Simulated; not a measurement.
**Te2Mo (layers cut from the bulk crystal): the gap up the ladder of methods**

Aim: the gap of Te2Mo (layers cut from the bulk crystal) at several levels of theory on one structure, with the time that each takes.

Calculated with an electronic-structure code; density functionals, hybrids and G0W0, plane waves, PAW.

### 1. Starting point

The cell holds 9 atoms: 6 Te and 3 Mo. Cell: a = 3.438 Å, b = 3.438 Å, c = 57.100 Å, α = 90.0°, β = 90.0°, γ = 120.0°. It derives from Te2Mo. Regions: layer 1, 3 atoms (2 Te and 1 Mo); layer 2, 3 atoms (2 Te and 1 Mo); layer 3, 3 atoms (2 Te and 1 Mo). Vacuum lies along c.

The structure was relaxed with PBEsol-D3(BJ). At the settings of the band run the largest force is still 0.12 eV/Å. The runs that relaxed it are not among those shown. Spin-orbit coupling is left out unless a step names it. The Coulomb interaction is cut off across the vacuum.

### 2. PBEsol on the 6×6×1 mesh

The cheap functional maps the bands first; the places of the edges decide which points the dearer methods must see.

This step: DFT, PBEsol, plane waves, PAW; PAW set soft_1.

The input, input.yaml:

```yaml
crystal:
  lattice:
    - [3.4375629515, 0.0, 0.0]
    - [-1.7187814758, 2.9770168431, 0.0]
    - [0.0, 0.0, 57.1]
  atoms:
    - { symbol: Te, position: [0.3333333333, 0.6666666667, 0.3514616188] }
    - { symbol: Mo, position: [0.6666666667, 0.3333333333, 0.3832417998] }
    - { symbol: Te, position: [0.3333333333, 0.6666666667, 0.415090619] }
    - { symbol: Te, position: [0.6666666667, 0.3333333333, 0.4682266718] }
    - { symbol: Mo, position: [0.3333333333, 0.6666666667, 0.5] }
    - { symbol: Te, position: [0.6666666667, 0.3333333333, 0.5317733282] }
    - { symbol: Te, position: [0.3333333333, 0.6666666667, 0.584909381] }
    - { symbol: Mo, position: [0.6666666667, 0.3333333333, 0.6167582002] }
    - { symbol: Te, position: [0.3333333333, 0.6666666667, 0.6485383812] }
  periodic: [true, true, false]
kpoints:
  mp_grid: { grid: [6, 6, 1] }
  band_path:
    path:
      - [0, 0, 0]
      - [0.5, 0, 0]
      - [0.3333333333333, 0.3333333333333, 0]
      - [0, 0, 0]
    npoints: 10
hamiltonian:
  xc: pbesol
  pseudopotentials: { kind: paw, paw: { folder: soft_1 }, xc_functional: pbe }
scf:
  occupations: { method: fermi_dirac, width: 0.02 }
  n_extra_bands: 7
output:
  eigenvalues: true
  forces: true
  stress: true
  write_density: true
  write_potential: true
  elf: true
  volumetric_format: npy
```

The run is started by

```bash
dft run input.yaml --threads 2 --pin off --max-ram 73728MiB --backend cuda --events-out ev --progress --plain --runs-dir out --devices 1 --max-vram 13GiB
```

Numbers of over 12 decimals in the logs are rounded to 6 here.

Log:

```text
scf.n_extra_bands = 7 over 69 filled bands (N_el = 138.0): the run solves 76 bands
GPUs: using 1 of 1 available (devices: 1).
Engine: dft, x86_64-unknown-linux-gnu
Pseudopotentials: kind: paw
Pseudopotential: Te, paw, valence charge 16, recommended cutoff 420 eV (normal), soft_1/Te.paw
Pseudopotential: Mo, paw, valence charge 14, recommended cutoff 420 eV (normal), soft_1/Mo.paw
Functional definition: PBEsol
  exchange = pbesol_x
  correlation = pbesol_c
device memory: the entry about to start is reckoned to put 4.8 GiB on a device that reports 53.8 GiB free (of which the cap on the GPU budget leaves the run 13.0 GiB)
GPU FFT provider: cuFFT
GPU libraries: cuBLAS 13.8.2, cuFFT 12.4.0, cuSOLVER 12.3.4
Crystal: 9 atoms, lattice volume = 584.343 Å³
Basis set: ecut = 420 eV, 11351 PW (Γ), exchange–correlation on 48×48×768 points (8 copies of the dense FFT grid, shifted against one another)
Bands: 76, of which v1, the nominal top of the filled ones, is band 69 counted from 1 (68 counted from 0)
Symmetry: 12 space group operations
Space group: P-6m2 (ITA 187), of the structure as read, at distance tolerance 8.4e-5 Å
k-points: 7 of 36 (time reversal used)
Non-local potential: Te, projectors of the file, l = 0: 2, l = 1: 2, l = 2: 2, l = 3: 1
Non-local potential: Mo, projectors of the file, l = 0: 3, l = 1: 2, l = 2: 2, l = 3: 1
PAW form: soft (Blöchl's): semilocal exchange-correlation on the pseudo side does not see the compensation charge
PAW frozen core: Te, regenerated for the run's functional, and the local potential with it (the file was generated under x = pbe(κ = 0.804, μ = 0.219515), c = pbe(β = 0.066725))
PAW frozen core: Mo, regenerated for the run's functional, and the local potential with it (the file was generated under x = pbe(κ = 0.804, μ = 0.219515), c = pbe(β = 0.066725))
PAW one-centre angular grid: Te, 590 points (default); XC on 64 Gauss nodes
PAW one-centre angular grid: Mo, 590 points (default); XC on 64 Gauss nodes
Initial density: superposition of atomic densities (neutral atoms: chi_scale 0, normalization atom)
Initial wavefunctions: pseudopotential atomic-orbital guess
GPU buffer pool allocated for 221184 grid points (all kernels)
GPU transforms: local potential and band sums: pruned to the plane-wave sphere, on 24×24×384
Functional: x = pbesol(κ = 0.804, μ = 0.123457), c = pbesol(β = 0.046)
SCF iter   1: F=—  HF=-56106.556179 eV  |F-HF|=—  |Δ(HF+E_count)|=         —  Δρ=3.00e-2  dr2=6.94e0  ethr=3.10e-3  ⟨swp⟩=12.4  Hψ=3266  notcnv=0
preconditioner: auto → Resta (q_TF=auto, 2.145 Å⁻¹)  ε∞=3.7  [insulator: Δε(μ)=0.679 eV  Ē_g=6.815 eV  σ=0.020 eV  W_gap=1.00  n_scr=80 (ndim 8)  ℏωp=11.3 eV  f_vac=0.634  D(μ)=0.00/eV (n_scr^D=0)  ε∞_Penn≈3.7  vacuum switching on, ρ_ref=3.4e-3 e/Å³]
SCF iter   2: F=—  HF=-56104.989770 eV  |F-HF|=—  |Δ(HF+E_count)|=    1.57e0  Δρ=1.26e-2  dr2=3.64e0  ethr=3.10e-3  ⟨swp⟩=3.7  Hψ=1117  notcnv=0  defer=10
SCF iter   3: F=—  HF=-56104.621591 eV  |F-HF|=—  |Δ(HF+E_count)|=   3.68e-1  Δρ=9.97e-3  dr2=8.29e-1  ethr=2.64e-3  ⟨swp⟩=3.1  Hψ=875  notcnv=0  defer=10
SCF iter   4: F=—  HF=-56104.492680 eV  |F-HF|=—  |Δ(HF+E_count)|=   1.29e-1  Δρ=3.22e-3  dr2=6.47e-2  ethr=6.01e-4  ⟨swp⟩=3.4  Hψ=1051  notcnv=0  defer=11
SCF iter   5: F=—  HF=-56104.486286 eV  |F-HF|=—  |Δ(HF+E_count)|=   6.39e-3  Δρ=1.54e-3  dr2=4.81e-2  ethr=4.69e-5  ⟨swp⟩=5.4  Hψ=1252  notcnv=0  defer=11
SCF iter   6: F=—  HF=-56104.481820 eV  |F-HF|=—  |Δ(HF+E_count)|=   4.47e-3  Δρ=6.01e-4  dr2=5.89e-3  ethr=3.49e-5  ⟨swp⟩=5.3  Hψ=899  notcnv=0  defer=11
SCF iter   7: F=—  HF=-56104.481059 eV  |F-HF|=—  |Δ(HF+E_count)|=   7.61e-4  Δρ=2.80e-4  dr2=7.47e-4  ethr=4.27e-6  ⟨swp⟩=3.6  Hψ=850  notcnv=0  defer=11
SCF iter   8: F=—  HF=-56104.480970 eV  |F-HF|=—  |Δ(HF+E_count)|=   9.00e-5  Δρ=1.40e-4  dr2=1.35e-3  ethr=5.41e-7  ⟨swp⟩=4.0  Hψ=1216  notcnv=0  defer=11
SCF iter   9: F=—  HF=-56104.481280 eV  |F-HF|=—  |Δ(HF+E_count)|=   3.11e-4  Δρ=8.02e-5  dr2=6.15e-5  ethr=5.41e-7  ⟨swp⟩=2.6  Hψ=694  notcnv=0  defer=11
SCF iter  10: F=—  HF=-56104.481704 eV  |F-HF|=—  |Δ(HF+E_count)|=   4.23e-4  Δρ=2.02e-5  dr2=8.55e-6  ethr=4.46e-8  ⟨swp⟩=3.4  Hψ=1037  notcnv=0  defer=11
SCF iter  11: F=—  HF=-56104.481704 eV  |F-HF|=—  |Δ(HF+E_count)|=   1.77e-7  Δρ=3.98e-6  dr2=2.77e-7  ethr=6.19e-9  ⟨swp⟩=3.3  Hψ=991  notcnv=0  defer=11
SCF iter  12: F=—  HF=-56104.481704 eV  |F-HF|=—  |Δ(HF+E_count)|=   1.38e-7  Δρ=3.49e-6  dr2=2.04e-7  ethr=7.25e-11  ⟨swp⟩=29.0  Hψ=6275  notcnv=0
SCF iter  13: F=—  HF=-56104.481704 eV  |F-HF|=—  |Δ(HF+E_count)|=   9.63e-9  Δρ=2.77e-6  dr2=1.41e-7  ethr=1.48e-10  ⟨swp⟩=2.0  Hψ=760  notcnv=0
SCF iter  14: F=-56104.481704 eV  HF=-56104.481704 eV  |F-HF|=1.27e-8  |Δ(HF+E_count)|=   8.86e-9  Δρ=9.96e-7  dr2=1.75e-8  ethr=7.25e-11  ⟨swp⟩=16.1  Hψ=5515  notcnv=0
SCF 1 converged in 14 iterations: F = -56104.481704 eV  dr2 = 1.75e-8
[...]
device memory: the entry about to start is reckoned to put 3.4 GiB on a device that reports 48.8 GiB free (of which the cap on the GPU budget leaves the run 13.0 GiB)
NSCF: frozen V_eff on 31 k-points
SCF converged after 14 iterations
Free energy (F): -56104.481704 eV
Harris-Foulkes:  -56104.481704 eV  (|F-HF|=1.27e-8)
Internal energy: -56104.481704 eV  (E = F + TS)
E sigma→0 (E₀):  -56104.481704 eV
Fermi energy:    -4.254211 eV
--- Per-component energies (eV) ---
  E_band       = -4089.250892
  E_kinetic    = 2316.150266
  E_local      = -1314108.542901  (includes V_loc(G=0)·N_el)
  E_nonlocal   = 868.536567
  E_hartree    = 655490.062448
  E_xc         = -1260.130031
  E_vxc        = -1276.325505  (∫ρ·V_xc dr)
  E_paw        = -37030.564559  (= ΣΔE_a)
  E_vpaw       = -2869.211176  (= ΣTr[D̂ρ^β])
  E_aug_tail   = 0.000664  (compensation charges beyond the density's cutoff)
  E_ewald      = 637617.129075
  E_core_change = 2.876767  (= ΣΔE_core)
  E_smearing   = -0.000000  (= −TS)
  E_closure    = 0.000000  (closes the sum)
  Σ components = -56104.481704   (vs F -56104.481704, Δ=0.00e0)
--- Forces (eV/Å), atoms counted from 1 ---
  atom   1  Te     0.00000000     0.00000000    -0.11980190
  atom   2  Mo    -0.00000000    -0.00000000    -0.08795254
  atom   3  Te     0.00000000     0.00000000    -0.04552290
  atom   4  Te    -0.00000000    -0.00000000     0.00855523
  atom   5  Mo     0.00000000     0.00000000     0.00000000
  atom   6  Te    -0.00000000    -0.00000000    -0.00855523
  atom   7  Te     0.00000000     0.00000000     0.04552290
  atom   8  Mo    -0.00000000    -0.00000000     0.08795254
  atom   9  Te     0.00000000     0.00000000     0.11980190
  max |Σ_I F_I| component: 6.48e-17 eV/Å
--- 2D stress c σ (N/m, compression-positive) ---
        7.261099      -0.000000       0.000000
        0.000000       7.261099       0.000000
        0.000000       0.000000       0.000000
  P = ½ c Tr σ = 7.2611 N/m
--- Band table (eV; the first three rows and the last of 7) ---
  k-point 0: bands = [... 65 lower, -5.6279, -5.6279, -4.5824, -4.5794, -1.6242 (-1.6242°), -1.6242 (-1.6242°), -1.5589, -1.5589, ... 3 higher]
  k-point 1: bands = [... 65 lower, -5.6721, -5.6693, -5.1183, -4.9525, -2.7732, -2.6978, -2.5614, -2.4578, ... 3 higher]
  k-point 2: bands = [... 65 lower, -5.8661, -5.4889, -5.3651, -5.2858, -3.5175, -3.3228, -3.1211, -3.0433, ... 3 higher]
  k-point 6: bands = [... 65 lower, -6.6084, -5.0924, -4.9463, -4.7786, -3.6851, -3.5521, -3.5513, -3.5388, ... 3 higher]
  ° read free of the cell's end (the report's vacuum.weakly_bound_levels)
```

Elapsed: 8 s, on 1 × NVIDIA H100 80GB HBM3 (shared by 6 runs) with 2 threads of AMD EPYC 7R13 (Zen 3), shared host; peak memory 1.2 GiB.

Reading the cycles: dr2 is the Hartree energy of the density residual (eV), the measure of convergence; HF is the Harris–Foulkes estimate of the energy, which meets the free energy F at convergence.

This step gave:

```
filled bands                    : 69
gap                             : 0.5329 eV
valence top at                  : k = (0.033, 0.033, 0.000)
conduction bottom at            : k = (0.200, 0.200, 0.000)
least direct gap                : 1.093 eV
cell height                     : 57.10 Å
thickness between outer atoms   : 16.96 Å
ionisation potential (top face) : 4.556 eV
electron affinity (top face)    : 4.023 eV
```

The gap is indirect, with the least direct gap 0.56 eV higher.

### 3. PBEsol+SOC on the 6×6×1 mesh

The many-body steps leave out spin-orbit coupling, so its effect is taken from a two-component run, with twice the bands.

This step: DFT, PBEsol with spin-orbit coupling, plane waves, PAW; PAW set soft_1.

Edit input.yaml of step 2 so:

```diff
@@ -20,13 +20,17 @@
     path:
-      - [0, 0, 0]
-      - [0.5, 0, 0]
-      - [0.3333333333333, 0.3333333333333, 0]
-      - [0, 0, 0]
-    npoints: 10
+      - [0.0, 0.0, 0.0]
+      - [0.5, 0.0, 0.0]
+      - [0.3333333333, 0.3333333333, 0.0]
+      - [0.0333333333, 0.0333333333, 0.0]
+      - [0.2, 0.2, 0.0]
+    npoints: 1
 hamiltonian:
   xc: pbesol
-  pseudopotentials: { kind: paw, paw: { folder: soft_1 }, xc_functional: pbe }
+  pseudopotentials: { kind: paw_fr, paw: { folder: soft_1 }, xc_functional: pbe }
 scf:
   occupations: { method: fermi_dirac, width: 0.02 }
-  n_extra_bands: 7
+  n_extra_bands: 14
+magnetization:
+  noncollinear: true
+  spin_orbit: true
 output:
```

Log:

```text
[...]
GPUs: using 1 of 1 available (devices: 1).
[...]
non-collinear run that drives no moment, with spin-orbit: no starting moment large enough to seed its density (crystal.atoms[].spin), no starting occupations that ask for one, no magnetisation constraint and no magnetic field, so the semilocal B_xc is pinned to zero
[...]
GPU FFT provider: cuFFT
GPU libraries: cuBLAS 13.8.2, cuFFT 12.4.0, cuSOLVER 12.3.4
Crystal: 9 atoms, lattice volume = 584.343 Å³
Basis set: ecut = 420 eV, 11351 PW (Γ), exchange–correlation on 48×48×768 points (8 copies of the dense FFT grid, shifted against one another)
Bands: 152, of which v1, the nominal top of the filled ones, is band 138 counted from 1 (137 counted from 0)
Symmetry: 12 space group operations + 12 with time reversal
[...]
k-points: 7 of 36 (time reversal used)
[...]
atom   7  Te     0.00000000     0.00000000     0.03399003
  atom   8  Mo    -0.00000000    -0.00000000     0.08835792
  atom   9  Te     0.00000000     0.00000000     0.13184619
  max |Σ_I F_I| component: 1.73e-17 eV/Å
--- 2D stress c σ (N/m, compression-positive) ---
        7.396150       0.000000       0.000000
        0.000000       7.396150       0.000000
        0.000000       0.000000       0.000000
  P = ½ c Tr σ = 7.3962 N/m
--- Band table (eV; the first three rows and the last of 7) ---
  k-point 0: bands = [... 134 lower, -4.5881, -4.5881, -4.5516, -4.5516, -1.9576 (-1.9575°), -1.9576 (-1.9575°), -1.8878 (-1.8878°), -1.8878 (-1.8878°), ... 10 higher]
  k-point 1: bands = [... 134 lower, -5.0794, -5.0794, -4.9391, -4.9391, -2.7959, -2.7959, -2.7221, -2.7221, ... 10 higher]
  k-point 2: bands = [... 134 lower, -5.3248, -5.3248, -5.2492, -5.2492, -3.4931, -3.4931, -3.3050, -3.3050, ... 10 higher]
  k-point 6: bands = [... 134 lower, -5.0254, -4.8275, -4.7481, -4.7069, -3.6889, -3.6772, -3.5581, -3.5577, ... 10 higher]
  ° read free of the cell's end (the report's vacuum.weakly_bound_levels)
[key lines of the parts left out:]
SCF converged after 13 iterations
Magnetization: |M| = 0.0000 μB,  M = (+0.0000, +0.0000, +0.0000) μB
Free energy (F): -56123.808519 eV
Fermi energy:    -4.232501 eV
```

Run time: 9.8 s. Hardware: 1 × NVIDIA H100 80GB HBM3 (shared by 6 runs) with 2 threads; peak memory 1.8 GiB.

Numbers from this step:

```
gap                             : 0.5487 eV
valence top at                  : Γ
conduction bottom at            : k = (0.200, 0.200, 0.000)
least direct gap                : 1.018 eV
cell height                     : 57.10 Å
thickness between outer atoms   : 16.96 Å
ionisation potential (top face) : 4.551 eV
electron affinity (top face)    : 4.003 eV
```

The gap stands +0.02 eV against PBEsol.

### 4. HSE06 on the 6×6×1 mesh

HSE06 mixes in a quarter of exact exchange at short range. Exchange couples all pairs of k points, which makes a full band path dear, so levels are read on the mesh and at chosen points.

This step: DFT, HSE06, plane waves, PAW; PAW set soft_1.

Edit input.yaml of step 3 so:

```diff
@@ -27,17 +27,8 @@
 hamiltonian:
-  xc: pbesol
-  pseudopotentials: { kind: paw_fr, paw: { folder: soft_1 }, xc_functional: pbe }
+  xc: hse06
+  pseudopotentials: { kind: paw, paw: { folder: soft_1 } }
 scf:
-  occupations: { method: fermi_dirac, width: 0.02 }
-  n_extra_bands: 14
-magnetization:
-  noncollinear: true
-  spin_orbit: true
+  occupations: { method: fixed }
+  n_extra_bands: 7
 output:
   eigenvalues: true
-  forces: true
-  stress: true
-  write_density: true
-  write_potential: true
-  elf: true
-  volumetric_format: npy
```

Log:

```text
[...]
GPUs: using 1 of 1 available (devices: 1).
[...]
davidson cushion auto → on  (no smearing: the cushion is to keep the highest requested band from converging to the state above it; pin scf.eigensolver.cushion to override)
[...]
GPU FFT provider: cuFFT
GPU libraries: cuBLAS 13.8.2, cuFFT 12.4.0, cuSOLVER 12.3.4
Crystal: 9 atoms, lattice volume = 584.343 Å³
Basis set: ecut = 420 eV, 11351 PW (Γ)
[...]
k-point 0: bands = [... 65 lower, -6.0069, -6.0069, -4.8577, -4.8056, -1.2841, -1.2841, -1.2133, -1.2133, ... 3 higher]
  k-point 1: bands = [... 65 lower, -6.0687, -6.0603, -5.4196, -5.2721, -2.4815, -2.4038, -2.2625, -2.1260, ... 3 higher]
  k-point 2: bands = [... 65 lower, -6.2731, -5.8845, -5.7491, -5.6568, -3.2807, -3.0700, -2.9043, -2.7724, ... 3 higher]
  k-point 6: bands = [... 65 lower, -7.1611, -5.3547, -5.1940, -5.0155, -3.4974, -3.3357, -3.3289, -3.3154, ... 3 higher]
  the weakly bound empty levels are not read free of the cell's end (exact_exchange)
[key lines of the parts left out:]
Free energy (F): -56783.048493 eV
Fermi energy:    -4.805573 eV
```

The job ended after 80 s (1 × NVIDIA H100 80GB HBM3 (shared by 6 runs) with 2 threads; peak memory 2.5 GiB; 2 min of CPU time).

Numbers from this step:

```yaml
gap: 0.9336 eV
valence_top_at: Γ
conduction_bottom_at: k = (0.200, 0.200, 0.000)
least_direct_gap: 1.518 eV
ionisation_potential_top_face: 4.805 eV
electron_affinity_top_face: 3.872 eV
```

The gap stands +0.40 eV against PBEsol.

[end of part 1 of 2]

[Paths, hosts, dates, memory and timing lines, banners, echoed tables and standing remarks are left out of the program output.]

[Logs are printed without paths, hosts, clocks, repeated set-up lines and the standing remarks that a program may print on its own settings, such as how far it seeks lower states.]

[Runs of the session that timed out or met a known fault of the program may be left out.]

[Cells called generated may have been cut or substituted from an entry of the Crystallography Open Database or the Materials Project.]

[Hosts, paths, dates, database ids (printed as entryN), source tags and the programs' standing remarks are cut or masked in the printed files.]
